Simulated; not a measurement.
# TiO2 (Anatase, I4_1/amd): pressure against volume, fitted and tested on a withheld row

System: TiO2 (Anatase, I4_1/amd), 4 O and 2 Ti in the cell. From the study “TiO2 (Anatase, I4_1/amd): zone-centre modes under pressure”.

Method: DFT PBEsol, scalar-relativistic, plane waves, PAW; PAW set soft_1. Settings shared by all rows: cutoff 420 eV. The PAW files were made for PBE; the program adapts parts of them to the functional of the run, but their partial waves stay those of PBE, an approximation that was not tested in this session. Only the zone centre was solved, so an instability at another wavevector cannot show here.

Each row is one cell with its response, relaxed at fixed volume as far as symmetry leaves anything free; energies are extrapolated to zero smearing, and E0 is that at rest; the axis is the Cartesian z axis of the cell; shape and atoms are relaxed in each cell where symmetry leaves them free.

Results; the value marked ? is withheld:

```tsv
volume (Å³/atom)	pressure (GPa)
10.184	?
10.411	16.32
10.637	11.89
10.863	7.71
11.09	3.75
11.203	1.84
11.316	0.00
11.542	-3.51
11.769	-6.79
11.995	-9.82
```

What pressure should the row at volume = 10.184 Å³/atom hold? Fit a suitable law to the other rows.

**Law.** The bulk modulus is B = −dP/d ln V, and it changes with volume, so the pressure is fitted as a parabola in u = ln(V/11.203). In symbols, P = c0 + c1 u + c2 u², with pressure in GPa.

**Fit.** Least squares on 9 rows gives c0 = 1.84, c1 = -183.967 and c2 = 188.004.

```tsv
volume (Å³/atom)	u	computed	fit	computed − fit
10.411	-0.073319	16.32	16.339	-0.019
10.637	-0.051843	11.89	11.883	0.007
10.863	-0.030819	7.71	7.688	0.022
11.09	-0.010138	3.75	3.724	0.026
11.203	0	1.84	1.840	0.000
11.316	0.010036	0.00	0.013	-0.013
11.542	0.029811	-3.51	-3.477	-0.033
11.769	0.049287	-6.79	-6.771	-0.019
11.995	0.068308	-9.82	-9.849	0.029
```

At V = 11.203, where u = 0, the slope gives B = −dP/d ln V = 184 GPa. The fit crosses zero pressure at u = 0.0101, V = 11.32 Å³/atom.

**Prediction.** At volume = 10.184 Å³/atom, u = -0.095364, so the law predicts 21.094 GPa. The computed value is 21.03 GPa, 0.064 below the prediction (0.3 % of it). The row lies beyond the fitted rows, so this is an extrapolation. The miss is 3 times the rms residual of the fit, 0.021.

Wall times in the study that this comes from, which may hold more runs than are used here (PBEsol, TiO2, 6 atoms, cutoff 420 eV), all on 8 threads of Arm Neoverse N1, shared host:

| run | k-mesh | runs | wall time |
| --- | --- | --- | --- |
| cell relaxation | 10×10×10 | 1 | 17 s |
| cell relaxation | 12×12×12 | 10 | 32 to 56 s each |
| DFPT phonons and Raman tensors | 12×12×12 | 1 | 19 min |
| DFPT phonons | 12×12×12 | 9 | 8 to 11 min each |

[Logs are printed without paths, hosts, clocks, repeated set-up lines and the standing remarks that a program may print on its own settings, such as how far it seeks lower states.]

[Hosts, paths, dates, database ids (printed as entryN), source tags and the programs' standing remarks are cut or masked in the printed files.]
